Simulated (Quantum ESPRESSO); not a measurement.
# Monolayer GeSe: surface electronic structure, part 4 of 9

Wanted: the bands by layer, the work function or ionisation potential, and valence spectra of monolayer GeSe.

Quantum ESPRESSO 7.5; DFT, PBEsol, plane waves, ultrasoft GBRV pseudopotentials, scalar-relativistic (the session's first sound run).

So far, gap on the k-mesh (eV): step 2 (the crystal that the slab is cut from: self-consistent run) 0.576.

## Step 5: Relaxing the atoms

System of this step: GeSe. The cell holds 4 atoms: 2 Ge and 2 Se. Its edges and angles: a = 3.820 Å, b = 4.380 Å, c = 17.784 Å, α = 90.0°, β = 90.0°, γ = 90.0°. It derives from GeSe. How the cell was made: sheets cut from a layered crystal; 1 sheet. Regions: L1, 2 atoms (1 Se and 1 Ge); L2, 2 atoms (1 Ge and 1 Se). Vacuum lies along c.

The cut or typed positions aren't at rest, and spectra shift with geometry, so the relaxation comes first. A dispersion term is on.

Input file relax.in:

```
&control
  calculation = 'relax'
  prefix = 'pes'
  outdir = './tmp'
  pseudo_dir = './pp'
  tprnfor = .true.
  nstep = 45
  forc_conv_thr = 0.00117
/
&system
  ibrav = 0
  nat = 4
  ntyp = 2
  ecutwfc = 40.0
  ecutrho = 200.0
  occupations = 'smearing'
  nbnd = 28
  smearing = 'fd'
  degauss = 0.00147
  vdw_corr = 'dft-d3'
  dftd3_version = 4
/
&electrons
  conv_thr = 2.4e-08
  mixing_beta = 0.3
  electron_maxstep = 120
  mixing_mode = 'local-TF'
/
&ions
/
ATOMIC_SPECIES
Ge 72.6300 ge_pbesol_v1.4.uspp.F.UPF
Se 78.9710 se_pbesol_v1.uspp.F.UPF
CELL_PARAMETERS angstrom
 3.820000000 0.000000000 0.000000000
 0.000000000 4.380000000 0.000000000
 0.000000000 0.000000000 17.783820000
ATOMIC_POSITIONS crystal
Ge 0.250000000 0.394000000 0.578268336
Se 0.750000000 0.003000000 0.561886591
Se 0.250000000 0.503000000 0.438113409
Ge 0.750000000 0.894000000 0.421731664
K_POINTS automatic
6 6 1 0 0 0
```

Launch:

```
$ OMP_NUM_THREADS=1 mpirun -n 4 pw.x -nk 4 -in relax.in > relax.out
```

The program printed:

```text
[banner, memory and clock lines left out]
Program PWSCF v.7.5 starts

          URL

     Message from routine setup:
     using ibrav=0 with symmetry is DISCOURAGED, use correct ibrav instead

     G-vector sticks info

     bravais-lattice index     =            0
     lattice parameter (alat)  =       7.2188  a.u.
     unit-cell volume          =    2007.9788 (a.u.)^3
     number of atoms/cell      =            4
     number of atomic types    =            2
     number of electrons       =        40.00
     number of Kohn-Sham states=           28
     kinetic-energy cutoff     =      40.0000  Ry
     charge density cutoff     =     200.0000  Ry
     scf convergence threshold =      2.4E-08
     mixing beta               =       0.3000
     number of iterations used =            8  local-TF  mixing
     energy convergence thresh.=      1.0E-04
     force convergence thresh. =      1.2E-03
     Exchange-correlation= SLA  PW   PSX  PSC
                           (   1   4  10   8   0   0   0)
     nstep                     =           45

     celldm(1)=   7.218754  celldm(2)=   0.000000  celldm(3)=   0.000000
     celldm(4)=   0.000000  celldm(5)=   0.000000  celldm(6)=   0.000000

     crystal axes: (cart. coord. in units of alat)
               a(1) = (   1.000000   0.000000   0.000000 )
               a(2) = (   0.000000   1.146597   0.000000 )
               a(3) = (   0.000000   0.000000   4.655450 )

     reciprocal axes: (cart. coord. in units 2 pi/alat)
               b(1) = (  1.000000  0.000000  0.000000 )
               b(2) = (  0.000000  0.872146  0.000000 )
               b(3) = (  0.000000  0.000000  0.214802 )

     PseudoPot. # 1 for Ge read from file:
     ./pp/ge_pbesol_v1.4.uspp.F.UPF
     Pseudo is Ultrasoft + core correction, Zval = 14.0
     Generated by new atomic code, or converted to UPF format
     Using radial grid of  873 points,  6 beta functions with:
                l(1) =   0
                l(2) =   0
                l(3) =   1
                l(4) =   1
                l(5) =   2
                l(6) =   2
     Q(r) pseudized with  8 coefficients,  rinner =    1.400   1.400   1.400
                                                       1.400   1.400

     PseudoPot. # 2 for Se read from file:
     ./pp/se_pbesol_v1.uspp.F.UPF
     Pseudo is Ultrasoft + core correction, Zval =  6.0
     Generated by new atomic code, or converted to UPF format
     Using radial grid of  877 points,  6 beta functions with:
                l(1) =   0
                l(2) =   0
                l(3) =   1
                l(4) =   1
                l(5) =   2
                l(6) =   2
     Q(r) pseudized with  8 coefficients,  rinner =    1.300   1.300   1.300
                                                       1.300   1.300

     atomic species   valence    mass     pseudopotential
     Ge               14.00    72.63000     Ge( 1.00)
     Se                6.00    78.97100     Se( 1.00)

      4 Sym. Ops. (no inversion) found ( 3 have fractional translation)

   Cartesian axes

     site n.     atom                  positions (alat units)
         1        Ge     tau(   1) = (   0.2500000   0.4517592   2.6920995  )
         2        Se     tau(   2) = (   0.7500000   0.0034398   2.6158351  )
         3        Se     tau(   3) = (   0.2500000   0.5767382   2.0396152  )
         4        Ge     tau(   4) = (   0.7500000   1.0250576   1.9633508  )

     DFT-D3 Dispersion Correction (3-body terms):
       Reference C6 values for interpolation:

         atom   Coordination number   C6
         Ge         0.000           727.09
         Ge         0.943           633.70
         Ge         1.945           573.31
         Ge         2.919           459.90
         Ge         3.897           360.58
         Se         0.000           427.35
         Se         0.990           427.57
         Se         1.981           421.05

       Values used:

         atom   Coordination number  R0_AB[au]  C6      C8
         Ge         3.092            3.649    452.22  41651.03
         Se         3.220            3.332    421.05  29958.36
         Se         3.220            3.332    421.05  29958.36
         Ge         3.092            3.649    452.22  41651.03

         Molecular C6 ( Ry / a.u.^6 ) =      6970.81

     number of k points=    16  Fermi-Dirac smearing, width (Ry)=  0.0015
                       cart. coord. in units 2pi/alat
        k(    1) = (   0.0000000   0.0000000   0.0000000), wk =   0.0555556
        k(    2) = (   0.0000000   0.1453577   0.0000000), wk =   0.1111111
        k(    3) = (   0.0000000   0.2907154   0.0000000), wk =   0.1111111
        k(    4) = (   0.0000000  -0.4360731   0.0000000), wk =   0.0555556
        k(    5) = (   0.1666667   0.0000000   0.0000000), wk =   0.1111111
        k(    6) = (   0.1666667   0.1453577   0.0000000), wk =   0.2222222
        k(    7) = (   0.1666667   0.2907154   0.0000000), wk =   0.2222222
        k(    8) = (   0.1666667  -0.4360731   0.0000000), wk =   0.1111111
        k(    9) = (   0.3333333   0.0000000   0.0000000), wk =   0.1111111
        k(   10) = (   0.3333333   0.1453577   0.0000000), wk =   0.2222222
        k(   11) = (   0.3333333   0.2907154   0.0000000), wk =   0.2222222
        k(   12) = (   0.3333333  -0.4360731   0.0000000), wk =   0.1111111
        k(   13) = (  -0.5000000   0.0000000   0.0000000), wk =   0.0555556
        k(   14) = (  -0.5000000   0.1453577   0.0000000), wk =   0.1111111
        k(   15) = (  -0.5000000   0.2907154   0.0000000), wk =   0.1111111
        k(   16) = (  -0.5000000  -0.4360731   0.0000000), wk =   0.0555556

     Dense  grid:    96023 G-vectors     FFT dimensions: (  36,  40, 160)

     Smooth grid:    68719 G-vectors     FFT dimensions: (  30,  36, 135)

     Initial potential from superposition of free atoms

     starting charge      39.9983, renormalised to      40.0000

     negative rho (up, down):  2.912E-04 0.000E+00
     Starting wfcs are   26 randomized atomic wfcs +    2 random wfcs

     per-process dynamical memory:    85.4 Mb

     Self-consistent Calculation

     iteration #  1     ecut=    40.00 Ry     beta= 0.30
     Davidson diagonalization with overlap
     ethr =  1.00E-02,  avg # of iterations =  5.1

     Threshold (ethr) on eigenvalues was too large:
     Diagonalizing with lowered threshold

     Davidson diagonalization with overlap
     ethr =  1.77E-04,  avg # of iterations =  4.3

     negative rho (up, down):  5.263E-06 0.000E+00

     total energy              =    -513.09148320 Ry
     estimated scf accuracy    <       0.07013895 Ry

[...]
Total force =     0.023778     Total SCF correction =     0.000096
     Energy error            =      5.2E-04 Ry
     Gradient error          =      1.4E-02 Ry/Bohr

     number of scf cycles    =   9
     number of bfgs steps    =   8

     energy             old  =    -513.0850255562 Ry
     energy             new  =    -513.0855492264 Ry

     CASE: energy            _new < energy            _old

     new trust radius        =       0.0690417247 bohr
     new conv_thr            =       0.0000000013 Ry

ATOMIC_POSITIONS (crystal)
Ge               0.2500000000        0.4021651804        0.5673181513
Se               0.7500000000       -0.0051651804        0.5697709344
Se               0.2500000000        0.4948348196        0.4302290656
Ge               0.7500000000        0.9021651804        0.4326818487

     XML data file
     NEW-OLD atomic charge density approx. for the potential

[...]
per-process dynamical memory:    89.9 Mb

     Self-consistent Calculation

[...]
total energy              =    -513.08619643 Ry
[...]
total energy              =    -513.08619645 Ry
     estimated scf accuracy    <          8.4E-09 Ry

     iteration #  9     ecut=    40.00 Ry     beta= 0.30
     Davidson diagonalization with overlap
     ethr =  2.09E-11,  avg # of iterations =  2.5

[...]
End of self-consistent calculation

[...]
k = 0.0000-0.4361 0.0000 (  8600 PWs)   bands (ev):

[...]
k = 0.1667-0.4361 0.0000 (  8576 PWs)   bands (ev):

[...]
k = 0.3333 0.1454 0.0000 (  8575 PWs)   bands (ev):

[...]
k = 0.3333 0.2907 0.0000 (  8559 PWs)   bands (ev):

[...]
k = 0.3333-0.4361 0.0000 (  8570 PWs)   bands (ev):

[...]
k =-0.5000 0.0000 0.0000 (  8610 PWs)   bands (ev):

[...]
k =-0.5000 0.1454 0.0000 (  8580 PWs)   bands (ev):

[...]
k =-0.5000 0.2907 0.0000 (  8564 PWs)   bands (ev):

[...]
k =-0.5000-0.4361 0.0000 (  8564 PWs)   bands (ev):

[...]
4.4471   4.4471   5.8641   5.8641

     the Fermi energy is    -0.3785 ev

!    total energy              =    -513.08619644 Ry
     estimated scf accuracy    <          8.0E-10 Ry
     smearing contrib. (-TS)   =      -0.00000000 Ry
     internal energy E=F+TS    =    -513.08619644 Ry

     The total energy is F=E-TS. E is the sum of the following terms:
     one-electron contribution =   -1330.93107326 Ry
     hartree contribution      =     684.93464065 Ry
     xc contribution           =    -173.88519651 Ry
     ewald contribution        =     306.84954985 Ry
     DFT-D3 Dispersion         =      -0.05411717 Ry

     convergence has been achieved in   9 iterations

[...]
Forces acting on atoms (cartesian axes, Ry/au):

     atom    1 type  1   force =     0.00000000   -0.00141337    0.00882540
     atom    2 type  2   force =     0.00000000    0.00141337    0.00962977
     atom    3 type  2   force =     0.00000000    0.00141337   -0.00962977
     atom    4 type  1   force =     0.00000000   -0.00141337   -0.00882540

     Total force =     0.018688     Total SCF correction =     0.000054
     Energy error            =      6.5E-04 Ry
     Gradient error          =      9.6E-03 Ry/Bohr

     number of scf cycles    =  10
     number of bfgs steps    =   9

     energy             old  =    -513.0855492264 Ry
     energy             new  =    -513.0861964398 Ry

     CASE: energy            _new < energy            _old

     new trust radius        =       0.0501146653 bohr
     new conv_thr            =       0.0000000016 Ry

ATOMIC_POSITIONS (crystal)
Ge               0.2500000000        0.4022352677        0.5672282871
Se               0.7500000000       -0.0052352677        0.5712620517
Se               0.2500000000        0.4947647323        0.4287379483
Ge               0.7500000000        0.9022352677        0.4327717129

     XML data file
     NEW-OLD atomic charge density approx. for the potential

     negative rho (up, down):  3.917E-04 0.000E+00

     per-process dynamical memory:    89.9 Mb

     Self-consistent Calculation

     iteration #  1     ecut=    40.00 Ry     beta= 0.30
     Davidson diagonalization with overlap
     ethr =  1.00E-06,  avg # of iterations =  6.8

     negative rho (up, down):  3.880E-04 0.000E+00

     total energy              =    -513.08679517 Ry
     estimated scf accuracy    <       0.00010259 Ry

     iteration #  2     ecut=    40.00 Ry     beta= 0.30
     Davidson diagonalization with overlap
     ethr =  2.56E-07,  avg # of iterations =  1.6

     negative rho (up, down):  4.224E-04 0.000E+00

     total energy              =    -513.08677644 Ry
     estimated scf accuracy    <       0.00006135 Ry

     iteration #  3     ecut=    40.00 Ry     beta= 0.30
     Davidson diagonalization with overlap
     ethr =  1.53E-07,  avg # of iterations =  2.0

     negative rho (up, down):  4.026E-04 0.000E+00

     total energy              =    -513.08678242 Ry
     estimated scf accuracy    <       0.00000058 Ry

     iteration #  4     ecut=    40.00 Ry     beta= 0.30
     Davidson diagonalization with overlap
     ethr =  1.45E-09,  avg # of iterations =  4.9

     negative rho (up, down):  3.878E-04 0.000E+00

     total energy              =    -513.08678327 Ry
     estimated scf accuracy    <       0.00000032 Ry

     iteration #  5     ecut=    40.00 Ry     beta= 0.30
     Davidson diagonalization with overlap
     ethr =  7.95E-10,  avg # of iterations =  2.0

     negative rho (up, down):  3.857E-04 0.000E+00

     total energy              =    -513.08678328 Ry
     estimated scf accuracy    <       0.00000004 Ry

     iteration #  6     ecut=    40.00 Ry     beta= 0.30
     Davidson diagonalization with overlap
     ethr =  8.84E-11,  avg # of iterations =  3.2

     negative rho (up, down):  3.862E-04 0.000E+00

     total energy              =    -513.08678328 Ry
     estimated scf accuracy    <          6.9E-09 Ry

     iteration #  7     ecut=    40.00 Ry     beta= 0.30
     Davidson diagonalization with overlap
     ethr =  1.74E-11,  avg # of iterations =  2.8

     negative rho (up, down):  3.911E-04 0.000E+00

     End of self-consistent calculation

          k = 0.0000 0.0000 0.0000 (  8609 PWs)   bands (ev):

[...]
3.1363   3.8465   4.1888   4.5418

          k = 0.0000 0.1454 0.0000 (  8577 PWs)   bands (ev):

[...]
3.3457   3.8130   4.0557   4.1001

          k = 0.0000 0.2907 0.0000 (  8582 PWs)   bands (ev):

[...]
2.5667   3.0675   3.9999   4.6731

          k = 0.0000-0.4361 0.0000 (  8600 PWs)   bands (ev):

[...]
1.9858   1.9858   5.0194   5.0194

          k = 0.1667 0.0000 0.0000 (  8579 PWs)   bands (ev):

[...]
-25.4121 -25.4062 -15.1169 -13.7566  -8.7835  -7.2710  -4.9666  -4.6247
    -4.1060  -3.0833  -2.2722  -1.7417   0.7421   1.6858   2.4310   2.5729
     3.4111   3.6855   4.1254   4.2989

          k = 0.1667 0.1454 0.0000 (  8582 PWs)   bands (ev):

   -25.4547 -25.4520 -25.4482 -25.4468 -25.4319 -25.4254 -25.4198 -25.4166
   -25.4117 -25.4066 -14.9933 -13.7738  -8.9611  -7.6261  -5.0796  -4.8316
    -3.4482  -3.2065  -1.8027  -1.7387   0.8663   0.9679   1.8916   3.1679
     3.5039   3.6057   3.9822   4.3114

          k = 0.1667 0.2907 0.0000 (  8579 PWs)   bands (ev):

   -25.4537 -25.4525 -25.4489 -25.4478 -25.4295 -25.4258 -25.4192 -25.4173
   -25.4107 -25.4078 -14.6577 -13.9003  -9.2048  -8.3957  -4.9777  -4.4142
    -3.7422  -3.0657  -1.8249  -1.4342   0.8962   1.4180   1.5788   2.7233
     3.2217   3.7157   4.2712   4.8338

          k = 0.1667-0.4361 0.0000 (  8576 PWs)   bands (ev):

   -25.4529 -25.4529 -25.4489 -25.4489 -25.4272 -
```

The job ended after 5.2 min (4 MPI ranks of Arm Neoverse V1, shared host).

The steps of the relaxation:

```tsv
step	energy less that of the first step (eV)	largest force (eV/Å)
1	0.0000	0.2819
2	-0.0031	0.2441
3	-0.0063	0.2129
4	-0.0106	0.1725
5	-0.0165	0.1621
6	-0.0240	0.2197
7	-0.0329	0.2929
8	-0.0423	0.3663
9	-0.0494	0.3527
10	-0.0583	0.2502
11	-0.0662	0.1040
12	-0.0681	0.0203
13	-0.0682	0.0135
```

The atoms that moved most (Å):

```tsv
atom	dx	dy	dz	length
Ge4	0.000	0.032	0.178	0.181
Ge1	0.000	0.032	-0.178	0.181
Se3	0.000	-0.032	-0.166	0.169
Se2	0.000	-0.032	0.166	0.169
```

Final coordinates:

```xyz
4
Lattice="3.8200 0.0000 0.0000 0.0000 4.3800 0.0000 0.0000 0.0000 17.7838" Properties=species:S:1:pos:R:3
Ge    0.9550    1.7577   10.1054
Se    2.8650   -0.0188   10.1581
Se    0.9550    2.1712    7.6257
Ge    2.8650    3.9477    7.6784
```

Numbers from this step:

```yaml
free_energy: -6980.9033 eV
fermi_energy: -0.3754 eV
gap_on_the_k_mesh: 1.227 eV
```

The relaxation ends 17 meV an atom lower, with a largest force of 0.013 eV/Å.

(Part 4 of 9 ends here.)

[Logs are printed without paths, hosts, clocks, repeated set-up lines and the standing remarks that a program may print on its own settings, such as how far it seeks lower states.]

[Hosts, paths, dates, database ids (printed as entryN), source tags and the programs' standing remarks are cut or masked in the printed files.]

[Maps of the electrostatic potential energy from the unnamed code leave out the sawtooth potential of an applied field or a dipole correction, so their vacuum need not be flat; work functions include it.]
